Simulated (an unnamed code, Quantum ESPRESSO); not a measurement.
# TlCl (Fm-3m): the LO frequency by hand

Aim: work out the LO frequency and the static dielectric constant of TlCl (Fm-3m) from one linear-response run, then check them.

Method: DFT LDA, scalar-relativistic, plane waves, PseudoDojo norm-conserving pseudopotentials, in Quantum ESPRESSO 8.0 development, patched.

## 1. The relaxed structure

It takes space group Fm-3m (No. 225, cubic). The conventional cell has a = 6.194 Å, b = 6.194 Å, c = 6.194 Å, α = 90.00°, β = 90.00°, γ = 90.00°. Nearest to Tl lie 6 Cl at 3.10 Å. Nearest to Cl lie 6 Tl at 3.10 Å. Farther neighbours and most contacts between anions are not listed.

This is the cell after its relaxation at this level of theory, not the database cell from which that began.

## 2. What the response run gave

A linear-response run on the relaxed cell, with the response to an electric field; only its zone-centre results are used. Cutoff 62 Ry, k mesh 6×6×6.

Output:

```text
[banners, grids, parts of the stress and lines that vanish by symmetry left out]
Program PHONON v.8.0dev
     Dynamical matrices for q-points given in input
     (   1q-points):
[...]
Exchange-correlation= PW
                           (   1   4   0   0   0   0   0)
[...]
kinetic-energy cut-off    =      62.0000  Ry
     charge density cut-off    =     248.0000  Ry
     convergence threshold     =      1.0E-18
[...]
Exchange-correlation= PW
                           (   1   4   0   0   0   0   0)
[...]
q = (   0.0000000   0.0000000   0.0000000 )
     49 Sym.Ops. (with q -> -q+G )
     G cutoff =  860.6728  (  26469 G-vectors)     FFT grid: ( 45, 45, 45)
     number of k points=    16
[...]
Mode symmetry, O_h (m-3m)  point group:
[...]
Dielectric constant
[...]
End of electric fields calculation
          Dielectric constant in cartesian axis
          (       5.281866470      -0.000000000       0.000000000 )
          (      -0.000000000       5.281866470      -0.000000000 )
          (       0.000000000      -0.000000000       5.281866470 )
          Effective charges (d Force / dE) in cartesian axis without acoustic sum rule applied (asr)
           atom    1  Tl    Mean Z*:        1.89523
      Ex  (        1.89523       -0.00000        0.00000 )
      Ey  (       -0.00000        1.89523        0.00000 )
      Ez  (       -0.00000        0.00000        1.89523 )
           atom    2  Cl    Mean Z*:       -1.90978
      Ex  (       -1.90978        0.00000       -0.00000 )
      Ey  (        0.00000       -1.90978        0.00000 )
      Ez  (       -0.00000        0.00000       -1.90978 )
          Effective charges Sum: Mean:       -0.01455
[...]
Effective charges (d Force / dE) in cartesian axis with asr applied:
           atom    1  Tl    Mean Z*:        1.90251
[...]
atom    2  Cl    Mean Z*:       -1.90251
[...]
Dielectric constant from finite-differences
          (       5.281811763      -0.000000000      -0.000000000 )
          (      -0.000000000       5.281811763       0.000000000 )
          (      -0.000000000       0.000000000       5.281811763 )
[...]
(      -0.000000000      -0.000000000       0.000000000 )
          (       0.000000000      -0.000000000       0.000000000 )
          (       0.000000000      -0.000000000       0.000000000 )
          (      -0.000000000      -0.000000000       0.000000000 )
          (      -0.000000000      -0.000000000      -0.000000000 )
          (       0.000000000      -0.000000000       0.000000000 )
          (       0.000000000       0.000000000       0.000000000 )
          (       0.000000000       0.000000000       0.000000000 )
[...]
(      -0.000000000      -0.000000000       0.000000000 )
          (       0.000000000       0.000000000      -0.000000000 )
          (      -0.000000000       0.000000000      -0.000000000 )
          (      -0.000000000       0.000000000      -0.000000000 )
          (       0.000000000       0.000000000      -0.000000000 )
[...]
Representation #   1 modes #   1   2   3
[...]
End of self-consistent calculation
     Convergence has been achieved
     Representation #   2 modes #   4   5   6
[...]
End of self-consistent calculation
     Convergence has been achieved
[...]
Dielectric constant in cartesian axis
          (       5.281866470      -0.000000000       0.000000000 )
          (      -0.000000000       5.281866470      -0.000000000 )
          (       0.000000000      -0.000000000       5.281866470 )
          Effective charges (d Force / dE) in cartesian axis without acoustic sum rule applied (asr)
           atom    1  Tl    Mean Z*:        1.89523
      Ex  (        1.89523       -0.00000        0.00000 )
      Ey  (       -0.00000        1.89523        0.00000 )
      Ez  (       -0.00000        0.00000        1.89523 )
           atom    2  Cl    Mean Z*:       -1.90978
      Ex  (       -1.90978        0.00000       -0.00000 )
      Ey  (        0.00000       -1.90978        0.00000 )
      Ez  (       -0.00000        0.00000       -1.90978 )
          Effective charges Sum: Mean:       -0.01455
[...]
Effective charges (d Force / dE) in cartesian axis with asr applied:
           atom    1  Tl    Mean Z*:        1.90251
[...]
atom    2  Cl    Mean Z*:       -1.90251
[...]
q = (    0.000000000   0.000000000   0.000000000 )
[...]
freq (    1) =      -0.020664 [THz] =      -0.689275 [cm-1]
     freq (    2) =      -0.020664 [THz] =      -0.689275 [cm-1]
     freq (    3) =      -0.020664 [THz] =      -0.689275 [cm-1]
     freq (    4) =       2.709042 [THz] =      90.363923 [cm-1]
     freq (    5) =       2.709042 [THz] =      90.363923 [cm-1]
     freq (    6) =       2.709042 [THz] =      90.363923 [cm-1]
[...]
Mode symmetry, O_h (m-3m)  point group:
     freq (   1-   3) =         -0.7  [cm-1]   --> T_1u G_15  G_4- I
     freq (   4-   6) =         90.4  [cm-1]   --> T_1u G_15  G_4- I

   JOB DONE.
```

```tsv
quantity	value
cell volume Ω (Å³)	59.410
mass of Tl (u)	204.380
mass of Cl (u)	35.450
Born charge of Tl, raw (e)	1.895
Born charge of Cl, raw (e)	-1.910
ε∞	5.282
ω(TO) after the sum rule (cm⁻¹)	90.4
```

## 3. The calculation

The charges must sum to zero over the cell; taking off their mean, -0.007 e, leaves Z* = 1.902 e on Tl. In the polar mode Tl moves against Cl, so the reduced mass is μ = 204.38 × 35.45 / 239.83 = 30.210 u.

A longitudinal wave builds up a field that adds to the restoring force: ω(LO)² = ω(TO)² + 4π Z*² / (μ Ω ε∞), in Hartree atomic units. With μ = 55069 electron masses and Ω = 400.92 bohr³ the second term is 3.9003e-07 Ha², or 18787 cm⁻² (1 Ha = 219474.6 cm⁻¹).

So ω(LO) = √(8165 + 18787) = 164.2 cm⁻¹, and by the Lyddane-Sachs-Teller relation ε₀ = ε∞ (ω(LO)/ω(TO))² = 17.44.

## 4. Check against the program

The analysis program adds the same non-analytic term to the full matrix, here for q along (1 0 0).

Output:

```text
[banner, memory and clock lines left out]
Program DYNMAT v.8.0dev

     Reading Dynamical Matrix from file g.dyn
     ...Force constants read
     ...epsilon and Z* read
     ...Raman cross sections read

     Polarizability (A^3 units)
     multiply by 0.411982 for Clausius-Mossotti correction (not under assume_isolated = 'mt')
        20.243514   -0.000000    0.000000
        -0.000000   20.243514   -0.000000
         0.000000   -0.000000   20.243514

     IR activities are in (D/A)^2/amu units

# mode   [cm-1]    [THz]      IR
    1     -0.00   -0.0000    0.0000
    2     -0.00   -0.0000    0.0000
    3      0.00    0.0000    0.0000
    4     90.36    2.7091    2.7642
    5     90.36    2.7091    2.7642
    6    164.18    4.9218    2.7642
```

ε₀ comes from the program's run without a direction of q.

```tsv
quantity	by hand	program
ω(LO) (cm⁻¹)	164.2	164.2
ε₀	17.44	17.43
```

## 5. What came out

```yaml
to_mode: 90.36 cm⁻¹
lo_mode: 164.2 cm⁻¹
static_dielectric_constant: 17.43
```

The LO mode of TlCl (Fm-3m) lies at 164 cm⁻¹, 74 cm⁻¹ above the TO mode; the formula meets the program within 0.1 cm⁻¹, as it must for a cubic crystal with one polar mode. ω(LO)² − ω(TO)² goes with Z*²/ε∞: an error of 5 % in ε∞ would move the LO mode by 2.7 cm⁻¹, and semilocal functionals tend to overestimate ε∞. These are harmonic values at zero temperature, at the volume of this functional, for the structure held cubic; stability elsewhere in the zone is no part of this calculation.

Measured cost of this study's runs, whether or not they are used above (LDA, TlCl, 2 atoms, k-mesh 6×6×6, cutoff 62 Ry), on shared hosts:

| program | run | hardware | runs | wall time |
| --- | --- | --- | --- | --- |
| Quantum ESPRESSO's pw.x | SCF | 2 MPI ranks of Intel Xeon 6975P-C (Granite Rapids) | 1 | 5.6 s |
| Quantum ESPRESSO's ph.x | phonons by linear response | 2 MPI ranks of Intel Xeon 6975P-C (Granite Rapids) | 1 | 5.1 min |
| Quantum ESPRESSO's dynmat.x | zone-centre modes, IR and Raman | 1 thread of Intel Xeon 6975P-C (Granite Rapids) | 2 | 0.57 to 0.58 s each |

Each time is that of one step. Some steps read the files of earlier runs, which need not all be listed here.

[Host names and launcher messages were left out of these logs when they were recorded.]

[Logs are printed without paths, hosts, clocks, repeated set-up lines and the standing remarks that a program may print on its own settings, such as how far it seeks lower states.]

[Hosts, paths, dates, database ids (printed as entryN), source tags and the programs' standing remarks are cut or masked in the printed files.]
